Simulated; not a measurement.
# Charge state −1 of Ru_Al in AlH3 (R-3c), part 2 of 2

Aim: the structure, spin and electronic states of Ru_Al in AlH3 (R-3c) with charge −1. The model is a cell of 64 host atoms with 1 Al taken out and 1 Ru put in.

Plane-wave PAW DFT, PBEsol and r2SCAN; relaxation and single points of a defect supercell at fixed charge in a uniform background.

So far: Starting point; Relaxation, PBEsol.

## 2. Relaxation, PBEsol (continued)

Level of this step: plane-wave PAW DFT, PBEsol; relaxation of all atoms of a defect supercell at fixed charge in a uniform background.

The steps of the relaxation (22 of 26):

| step | energy less that of the first step (eV) | largest force component (eV/Å) |
| --- | --- | --- |
| 1 | 0.0000 | 1.7475 |
| 2 | -1.4828 | 0.5552 |
| 3 | -1.7007 | 0.1639 |
| 5 | -1.7722 | 0.0765 |
| 6 | -1.7748 | 0.1098 |
| 7 | -1.7646 | 0.2819 |
| 8 | -1.7846 | 0.0237 |
| 9 | -1.7837 | 0.0761 |
| 11 | -1.7855 | 0.0134 |
| 12 | -1.7856 | 0.0107 |
| 13 | -1.7833 | 0.1756 |
| 14 | -1.7860 | 0.0133 |
| 15 | -1.7874 | 0.0357 |
| 16 | -1.7896 | 0.0965 |
| 18 | -1.7943 | 0.1352 |
| 19 | -1.7990 | 0.1818 |
| 20 | -1.8116 | 0.2828 |
| 21 | -1.8210 | 0.2800 |
| 22 | -1.8056 | 0.2405 |
| 24 | -1.8220 | 0.3276 |
| 25 | -1.8362 | 0.0229 |
| 26 | -1.8363 | 0.0073 |

Relaxation steps 7, 9, 13, 17, 22, 24 were tried and not accepted.

The atoms that moved most (Å, from the sites as typed, ahead of the random displacement, the mean shift of all atoms taken out):

| atom | dx | dy | dz | length |
| --- | --- | --- | --- | --- |
| H38 | -0.197 | -0.258 | -0.241 | 0.404 |
| H28 | -0.053 | -0.068 | -0.327 | 0.339 |
| H23 | 0.013 | 0.071 | 0.190 | 0.203 |
| H24 | 0.098 | -0.062 | 0.157 | 0.195 |
| H13 | 0.040 | 0.060 | 0.170 | 0.184 |
| H21 | 0.010 | 0.145 | -0.098 | 0.175 |
| H48 | -0.010 | -0.112 | 0.131 | 0.173 |
| H31 | 0.088 | 0.029 | -0.143 | 0.171 |

The largest force component ends at 0.0073 eV/Å, within the tolerance of 0.01 eV/Å. The energy fell by 1.84 eV, counted from the randomly displaced start.

Neighbours of Ru58 at the end:

| atom | distance (Å) |
| --- | --- |
| H38 | 1.671 |
| H28 | 1.675 |
| H23 | 1.685 |
| H56 | 1.691 |
| H43 | 1.700 |
| H13 | 1.707 |
| H52 | 2.994 |
| Al49 | 3.011 |

## 3. Single point

Defect states can disperse in a cell of this size, so the energy is taken again at a 2×2×2 shifted mesh, on the relaxed structure. This run also reports how far each state near the gap is spread, and the spin density at the nuclei.

The sampling is now a 2×2×2 shifted mesh.

Contents of qm1_M2.point/input.yaml:

```yaml
crystal:
  checkpoint: "../qm1_M2.relax.run"
  host: checkpoint
total_charge: -1
basis:
  ecutwfc: 420
  xc_grid: 2
hamiltonian:
  xc: pbesol
kpoints:
  mp_grid: { grid: [2, 2, 2], shift: [0.5, 0.5, 0.5] }
magnetization:
  spin_polarized: true
  initial_magnetization: 2
  spin_locking: { lock_magnetization: hard }
scf:
  occupations: { method: fermi_dirac, width: 0.01 }
  max_iter: 100
output:
  forces: true
  eigenvalues: true
  charged_corrections:
    epsilon: [4.97, 4.97, 5.17]
    static_epsilon: [11.61, 11.61, 14.44]
    defect_position: [0.5, 0.5, 0.5]
  eigenstates: { localisation: true }
  populations: true
  efg: {}
checkpoint:
  read: "../qm1_M2.relax.run"
  write: "../qm1_M2.point.run"
  compress: false
  write_wavefunctions: false
  write_every: 100000
```

Command:

```bash
dft run input.yaml --threads 2 --pin off --max-ram 3768MiB --backend cpu --events-out ev --progress --plain --runs-dir out
```

Numbers of over 12 decimals in the logs are rounded to 6 here.

The log of the run:

```text
[...]
crystal.checkpoint: the structure is that of <dir>, a `relax` run, at its step 26: its result, under pbesol at a charge of -1 e; 64 atoms read, 1 with a starting moment; crystal.structure_sha256 for this input is
Ru: output.efg is read without spin–orbit coupling, which moves field gradients at and beside such atoms by some per cent and up to a factor of two; PAW files take it under magnetization.noncollinear and magnetization.spin_orbit
[...]
Crystal: 64 atoms, lattice volume = 513.518 Å³
Basis set: ecut = 420 eV, 10017 PW (Γ), exchange–correlation on 128×128×128 points (8 copies of the dense FFT grid, shifted against one another)
Bands: 120, of which v1, the nominal top of the filled ones, is band 55 counted from 1 (54 counted from 0)
Symmetry: 1 space group operations
[...]
k-points: 4 of 8 (time reversal used)
[...]
Stability of the state it starts from, as read at its close in the collinear treatment: not read negative (Ritz values of 1 − χ₀K, real part plus size of imaginary part, from 0.83 to 1.3, by its mixing steps under no symmetry); [...]
Starting moments: Σ|m| = 2 μB on 1 of 64 sites; this step starts from the density that it was given
[...]
iter 1 solved again at ethr=4.41e-4 eV; its pass at ethr=3.10e-3 eV (dr2=4.85e-1 eV) is discarded
[...]
SCF iter   8: F=-14429.031825 eV  HF=-14429.031825 eV  |F-HF|=6.04e-10  |Δ(HF+E_count)|=   3.64e-8  Δρ=6.51e-7 (↑4.14e-7 ↓6.51e-7)  dr2=3.19e-9  dr2_m=7.46e-10  M=2.000 μB ∫|m|=2.043 μB  ethr=6.33e-11  ⟨swp⟩=3.5  Hψ=2092  notcnv=0
SCF 1 converged in 8 iterations: F = -14429.031825 eV  dr2 = 3.19e-9
[...]
SCF converged after 8 iterations
[...]
Magnetization: 2.0000 μB (56.0000 up, 54.0000 down)
Absolute magnetization: 2.0425 μB (∫|ρ↑−ρ↓|, with the PAW one-centre terms)
[...]
Per-site moments (μB) at R_I (Å): [(0.00845755, 0.715719), (0.010813, 0.709656), (0.00516011, 0.717761), [... 61 left out ...]
Free energy (F): -14429.031825 eV
[...]
Internal energy: -14429.031779 eV  (E = F + TS)
E sigma→0 (E₀):  -14429.031802 eV
Entropy (-TS):   -0.000046 eV (-0.001 meV/atom)
Fermi energy:    4.220313 (↑ 5.298090, ↓ 2.946173) eV
[...]
--- Forces (eV/Å), atoms counted from 1 ---
  atom   1  Al    -0.01309443     0.01541854    -0.08443226
  atom   2  Al     0.00578463     0.00436735    -0.00374753
  [... 6 atoms left out ...]
  atom   9  Al     0.07140807     0.20869198     0.17281007
  [... 3 atoms left out ...]
  atom  13  H      0.09399666    -0.05474676    -0.03818216
  [... 9 atoms left out ...]
  atom  23  H     -0.10852319    -0.05627785    -0.06056901
  [... 4 atoms left out ...]
  atom  28  H     -0.03400489    -0.09873743     0.05594770
  [... 9 atoms left out ...]
  atom  38  H     -0.03619279     0.02986921    -0.10699854
  [... 4 atoms left out ...]
  atom  43  H      0.08755231     0.11728236    -0.00925005
  [... 5 atoms left out ...]
  atom  49  Al    -0.02981469    -0.20891255    -0.23231635
  [... 2 atoms left out ...]
  atom  52  H     -0.04191844     0.09534896     0.00232916
  [... 3 atoms left out ...]
  atom  56  H     -0.10183929     0.06355677    -0.01841628
  [... 1 atom left out ...]
  atom  58  Ru     0.00649716    -0.03054834     0.22960975
  [... 6 atoms left out ...]
  max |Σ_I F_I| component: 1.79e-5 eV/Å
--- PAW observables at the nuclei: V_zz in 10²¹ V/m², potentials from the cell's mean, atoms counted from 1 ---
  [... 16 lines on atoms farther from the defect left out ...]
  atom   9  Al V_zz =    +0.978708   η = 0.4226   by run symmetry: allowed
            electrostatic potential = -1224.383428 V   contact ρ = 10041.431925 e/Å³   contact ρ_s (e/Å³): all electrons +1.750429, valence +1.759283
  [... 6 lines on atoms farther from the defect left out ...]
  atom  13  H  V_zz =    +1.215374   η = 0.2050   by run symmetry: allowed
[...]
atom  23  H  V_zz =    +1.356493   η = 0.2401   by run symmetry: allowed
[...]
atom  28  H  V_zz =    +1.113252   η = 0.3314   by run symmetry: allowed
[...]
atom  38  H  V_zz =    +1.266261   η = 0.1694   by run symmetry: allowed
[...]
atom  43  H  V_zz =    +1.325172   η = 0.3001   by run symmetry: allowed
[...]
atom  49  Al V_zz =    -0.431640   η = 0.8556   by run symmetry: allowed
[...]
atom  52  H  V_zz =    +1.140060   η = 0.2279   by run symmetry: allowed
[...]
atom  56  H  V_zz =    +1.157199   η = 0.3488   by run symmetry: allowed
[...]
atom  58  Ru V_zz =   -16.332347   η = 0.4086   by run symmetry: allowed
[...]
F Makov-Payne    = n/a  (the rows are of the electrons' constant alone; dft place-levels tells what screens the charge)
[...]
--- Band table (eV; the first three rows and the last of 8) ---
[...]
[... further k-points left out ...]
--- Löwdin populations: 64 sites ---
  site symbol       q [e]    m [muB]
     0     Al      2.3950     0.0459
     1     Al      2.3924     0.0583
  [... 6 atoms left out ...]
     8     Al      2.4165     0.0674
  [... 3 atoms left out ...]
    12      H      1.1537    -0.0005
  [... 9 atoms left out ...]
    22      H      1.1482    -0.0008
  [... 4 atoms left out ...]
    27      H      1.1080     0.0444
  [... 9 atoms left out ...]
    37      H      1.1192     0.0522
  [... 4 atoms left out ...]
    42      H      1.1687     0.0016
  [... 5 atoms left out ...]
    48     Al      2.4472     0.0522
  [... 2 atoms left out ...]
    51      H      1.1906     0.0133
  [... 3 atoms left out ...]
    55      H      1.1464     0.0009
  [... 1 atom left out ...]
    57     Ru     15.7222     0.8515
  [... 6 atoms left out ...]
  spilling = 0.008087 (of n_electrons = 110.000000)
```

It took 72 s on 2 threads of Arm Neoverse V2, shared host; peak memory 1.3 GiB.

Reading the cycles: dr2 is the Hartree energy of the density residual (eV), the measure of convergence; HF is the Harris–Foulkes estimate of the energy, which meets the free energy F at convergence.

Under PBEsol at a 2×2×2 shifted mesh the largest force component on this structure is 0.30 eV/Å, so it isn't at rest in these settings.

From eigenstates.tsv, first k-point; energies on the run's zero. The participation number counts the atoms that a state is spread over, of 64; bands count from 0.

| spin | band | energy (eV) | occupation | participation | largest share on | share |
| --- | --- | --- | --- | --- | --- | --- |
| down | 48 | 1.459 | 1.00 | 28.9 | H60 | 0.08 |
| down | 49 | 1.548 | 1.00 | 37.2 | H43 | 0.06 |
| down | 50 | 1.599 | 1.00 | 29.2 | H19 | 0.07 |
| down | 51 | 1.617 | 1.00 | 38.3 | H20 | 0.06 |
| down | 52 | 2.628 | 1.00 | 3.1 | Ru58 | 0.55 |
| down | 53 | 2.660 | 1.00 | 3.1 | Ru58 | 0.55 |
| down | 54 | 3.345 | 0.00 | 4.3 | Ru58 | 0.46 |
| down | 55 | 5.115 | 0.00 | 45.5 | Al2 | 0.06 |
| down | 56 | 5.571 | 0.00 | 24.7 | Ru58 | 0.16 |
| down | 57 | 5.603 | 0.00 | 33.1 | Ru58 | 0.12 |
| down | 58 | 5.697 | 0.00 | 51.7 | Al57 | 0.05 |
| up | 50 | 1.551 | 1.00 | 34.3 | H19 | 0.06 |
| up | 51 | 1.567 | 1.00 | 36.3 | H24 | 0.06 |
| up | 52 | 2.320 | 1.00 | 3.4 | Ru58 | 0.53 |
| up | 53 | 2.374 | 1.00 | 3.3 | Ru58 | 0.54 |
| up | 54 | 2.554 | 1.00 | 5.7 | Ru58 | 0.38 |
| up | 55 | 5.021 | 1.00 | 45.5 | Al2 | 0.06 |
| up | 56 | 5.366 | 0.00 | 18.0 | Ru58 | 0.20 |
| up | 57 | 5.454 | 0.00 | 23.3 | Ru58 | 0.16 |
| up | 58 | 5.627 | 0.00 | 52.3 | Al57 | 0.05 |
| up | 59 | 5.828 | 0.00 | 44.7 | Ru58 | 0.08 |
| up | 60 | 5.838 | 0.00 | 44.8 | Ru58 | 0.08 |

Under PBEsol at the first k-point of a 2×2×2 shifted mesh, the highest filled state is spin up, spread over 46 of 64 atoms, and the lowest empty one, 1.68 eV below it, is spin down, spread over 4 of 64 atoms.

Löwdin populations of the atoms near the centre, and their excess over far atoms of the same element, which can also hold differences between inequivalent host sites (the log counts sites from 0):

| atom | distance from the centre (Å) | electrons | excess |
| --- | --- | --- | --- |
| Ru58 | 0.13 | 15.722 | - |
| H23 | 1.61 | 1.148 | -0.055 |
| H13 | 1.61 | 1.154 | -0.050 |
| H38 | 1.64 | 1.119 | -0.084 |
| H28 | 1.64 | 1.108 | -0.095 |
| H43 | 1.78 | 1.169 | -0.035 |
| H56 | 1.78 | 1.146 | -0.057 |
| H52 | 3.10 | 1.191 | -0.013 |

The largest moments in the atoms' spheres: Ru58 0.42, H38 0.03, H28 0.02, H52 0.02, Al33 0.01, H29 0.01 μB.

Isotropic hyperfine couplings from the contact spin densities (Fermi contact term with core polarisation, no dipolar part), the largest:

| atom | isotope | distance from the centre (Å) | contact spin density (e/Å³) | A (MHz) |
| --- | --- | --- | --- | --- |
| Al33 | 27Al | 3.20 | 1.86 | 160.3 |
| Al17 | 27Al | 3.13 | 1.83 | 157.9 |
| Al9 | 27Al | 3.11 | 1.75 | 151.2 |
| Al2 | 27Al | 6.35 | 1.63 | 141.2 |
| Al25 | 27Al | 3.14 | 1.59 | 137.4 |
| Al41 | 27Al | 3.17 | 1.32 | 114.2 |
| Al18 | 27Al | 4.33 | 1.30 | 112.3 |
| Al49 | 27Al | 3.13 | 1.23 | 106.4 |
| Al34 | 27Al | 4.35 | 1.22 | 105.1 |
| Al10 | 27Al | 4.34 | 1.20 | 104.0 |

## 4. Single point on the relaxed structure, r2SCAN

r2SCAN on the same structure is run to see how far the result rests on the functional, though not on the errors that semilocal functionals share; the sampling changes too, to the zone centre alone, so differences hold both changes. This run also reports how far each state near the gap is spread, and the spin density at the nuclei.

The sampling is now the zone centre alone.

Contents of qm1_M2.r2scan/input.yaml:

```yaml
crystal:
  checkpoint: "../qm1_M2.relax.run"
  host: checkpoint
total_charge: -1
basis:
  ecutwfc: 500
  xc_grid: 2
hamiltonian:
  xc: r2scan
kpoints:
  mp_grid: { grid: [1, 1, 1] }
magnetization:
  spin_polarized: true
  initial_magnetization: 2
  spin_locking: { lock_magnetization: hard }
scf:
  occupations: { method: fermi_dirac, width: 0.01 }
  max_iter: 100
output:
  forces: true
  eigenvalues: true
  charged_corrections:
    epsilon: [4.97, 4.97, 5.17]
    static_epsilon: [11.61, 11.61, 14.44]
    defect_position: [0.5, 0.5, 0.5]
  eigenstates: { localisation: true }
  populations: true
  efg: {}
  band_densities: [{ bands: [v1, v1] }, { bands: [c1, c1] }]
  write_density: true
  write_potential: true
  volumetric_format: npy
  elf: true
checkpoint:
  write: "../qm1_M2.r2scan.run"
  compress: false
  write_wavefunctions: false
  write_every: 100000
```

The log of the run:

```text
[...]
Warning: This run holds its total moment fixed (magnetization.spin_locking.lock_magnetization: hard) and mixes its density by anderson or broyden (scf.mixing.algorithm, typed or taken by auto). [...]
[...]
Crystal: 64 atoms, lattice volume = 513.518 Å³
Basis set: ecut = 500 eV, 12953 PW (Γ), exchange–correlation on 144×144×144 points (8 copies of the dense FFT grid, shifted against one another)
Bands: 120, of which v1, the nominal top of the filled ones, is band 55 counted from 1 (54 counted from 0)
Symmetry: 1 space group operations
[...]
k-points: 1
[...]
Starting moments: Σ|m| = 2 μB on 1 of 64 sites
[...]
site symbol       q [e]    m [muB]
     0     Al      2.2676     0.0824
     1     Al      2.2766     0.1264
[...]
8     Al      2.2615     0.0746
[...]
12      H      1.1930    -0.0055
[...]
22      H      1.1838    -0.0063
[...]
27      H      1.1378     0.0309
[...]
37      H      1.1603     0.0442
[...]
42      H      1.2024    -0.0042
  [... 5 atoms left out ...]
    48     Al      2.2969     0.0633
  [... 2 atoms left out ...]
    51      H      1.2340     0.0138
  [... 3 atoms left out ...]
    55      H      1.1747    -0.0067
  [... 1 atom left out ...]
    57     Ru     15.5970     0.8016
  [... 6 atoms left out ...]
  spilling = 0.008457 (of n_electrons = 110.000000)
--- Band densities, each state counted as filled ---
  window                                       electrons  max residual (eV)  cut levels
  bands: [v1, v1]                    1.000000 + 1.000000             1.3e-5           0
  bands: [c1, c1]                    1.000000 + 1.000000             5.3e-6           0
[key lines of the parts left out:]
SCF converged after 15 iterations
Magnetization: 2.0000 μB (56.0000 up, 54.0000 down)
Free energy (F): -14758.212626 eV
Fermi energy:    4.116063 (↑ 5.183536, ↓ 2.795704) eV
```

Wall time 66 s (2 threads); peak memory 1.2 GiB.

Under r2SCAN at the zone centre alone the largest force component on this structure is 0.24 eV/Å, so it isn't at rest in these settings.

Under r2SCAN at the zone centre alone, the highest filled state is spin up, spread over 47 of 64 atoms, and the lowest empty one, 1.36 eV below it, is spin down, spread over 4 of 64 atoms.

The largest moments in the atoms' spheres: Ru58 0.39, H38 0.02, Al2 0.02, H52 0.02, H28 0.02, Al1 0.02 μB.

Contact couplings A = (2/3) μ0 ge μB gN μN ρs / (2S h), for each element's most abundant magnetic isotope:

| atom | isotope | distance from the centre (Å) | contact spin density (e/Å³) | A (MHz) |
| --- | --- | --- | --- | --- |
| Al2 | 27Al | 6.35 | 3.64 | 314.1 |
| Al10 | 27Al | 4.34 | 2.49 | 215.3 |
| Al1 | 27Al | 5.38 | 2.45 | 211.5 |
| Al34 | 27Al | 4.35 | 2.45 | 211.4 |
| Al18 | 27Al | 4.33 | 2.40 | 207.2 |

Spin density in the ac plane at fractional y = 0.500, through the centre, with atoms of H and Al and Ru within 0.45 Å of it.

Values in e/Å³, 13 rows by 16 columns, each cell a mean:
```
0.01 0.01 0.01 0.00 0.00 0.00 0.00 0.00 0.00 0.01 0.00 0.00 0.00 0.00 0.00 0.01
0.01 0.01 0.01 0.00 0.00 0.00 0.00 0.00 0.00 0.01 0.00 0.00 0.00 0.00 0.00 0.00
0.00 0.00 0.00 0.00 0.00 0.01 0.01 0.00 0.00 0.00 0.00 0.00 0.00 0.00 0.00 0.00
0.00 0.00 0.00 0.00 0.00 0.00 0.01 0.02 0.01 0.00 0.00 0.00 0.00 0.00 0.00 0.00
0.00 0.00 0.00 0.00 0.00 0.00 0.02 0.02 0.04 0.02 0.00 0.00 0.00 0.00 0.01 0.00
0.00 0.00 0.00 0.00 0.00 0.01 0.15 0.38 0.25 0.12 0.01 0.00 0.00 0.00 0.01 0.01
0.00 0.01 0.00 0.00 0.00 0.00 0.01 0.29 0.46 0.15 0.01 0.00 0.00 0.00 0.00 0.00
0.01 0.01 0.01 0.00 0.00 0.00 0.01 0.11 0.19 0.25 0.14 0.02 0.00 0.00 0.00 0.00
0.00 0.00 0.00 0.00 0.00 0.00 0.00 0.00 0.00 0.03 0.07 0.03 0.00 0.00 0.00 0.00
0.00 0.00 0.00 0.00 0.00 0.00 0.00 0.00 0.00 0.02 0.03 0.02 0.00 0.00 0.01 0.00
0.00 0.00 0.00 0.00 0.00 0.00 0.00 0.00 0.00 0.00 0.01 0.01 0.00 0.00 0.01 0.01
0.00 0.00 0.00 0.00 0.00 0.00 0.01 0.00 0.00 0.00 0.00 0.00 0.00 0.01 0.01 0.01
0.01 0.00 0.00 0.00 0.00 0.00 0.01 0.00 0.00 0.01 0.00 0.00 0.00 0.00 0.01 0.01
```
Columns run along a (9.3 Å), rows up along c (9.3 Å). Atoms in or near the plane, at fractional coordinates: H at (0.13, 0.30), H at (0.11, 0.80), Al at (0.00, 0.00), H at (0.36, 0.20), Al at (0.00, 0.50), H at (0.35, 0.70), H at (0.58, 0.32), H at (0.64, 0.80), Al at (0.50, 0.00), H at (0.88, 0.21), Ru at (0.51, 0.49), H at (0.88, 0.71).

## 5. Outcome

| Property | Result |
| --- | --- |
| charge | −1 |
| total moment | 2.00 μB, locked in the input |
| energy over the lowest state of this charge, uncorrected | 2.44 eV |
| energy gained in the first finished relaxation of this state as set up | 1.84 eV, from the randomly displaced start |
| largest displacement from the ideal sites (PBEsol) | 0.40 Å |
| neighbours of Ru58 (PBEsol) | H 1.67, H 1.67, H 1.68, H 1.69, H 1.70, H 1.71 Å |
| move of Ru58 off its site | 0.13 Å |
| highest filled state at the first k-point (PBEsol, 2×2×2 shifted mesh) | spin up, spread over 46 of 64 atoms |
| lowest empty state at the first k-point (PBEsol, 2×2×2 shifted mesh) | 1.68 eV below it, spin down, spread over 4 of 64 atoms |
| highest filled state at the first k-point (r2SCAN, zone centre alone) | spin up, spread over 47 of 64 atoms |
| lowest empty state at the first k-point (r2SCAN, zone centre alone) | 1.36 eV below it, spin down, spread over 4 of 64 atoms |

**Reading.** At charge −1 the cell relaxes by 1.84 eV from its start (a figure that depends in part on that start) in its first finished relaxation; after the last one (PBEsol) atoms stand up to 0.40 Å from the ideal sites; at the first k-point (PBEsol, 2×2×2 shifted mesh) the highest filled state is spread over 46 of 64 atoms and the lowest empty one lies 1.68 eV below it. Another run of this charge, with another spin or start, lies 2.44 eV lower under PBEsol at a 2×2×2 shifted mesh, so this is not the ground state. The energy fell by 1.836 eV from the randomly displaced start; against the sites as typed, H38 ends farthest off, by 0.40 Å, once the mean shift is taken out. Under PBEsol at a 2×2×2 shifted mesh the largest force component on this structure is 0.30 eV/Å, so it isn't at rest in these settings. Limits (PBEsol results): the images are only 8.7 Å apart; PBEsol makes the gap too small and tends to spread out bound carriers; spin–orbit coupling, which can matter with heavy atoms, is left out; force components of up to 0.30 eV/Å remain in a run at the final settings.

[Logs are printed without paths, hosts, clocks, repeated set-up lines and the standing remarks that a program may print on its own settings, such as how far it seeks lower states.]

[Hosts, paths, dates, database ids (printed as entryN), source tags and the programs' standing remarks are cut or masked in the printed files.]

[A defect's name tells the site on which it was built; relaxed atoms can leave that site.]

[For some hosts the program warned that the k-mesh of the response run may be too coarse for force constants and the static dielectric constant; such warnings are not shown here.]
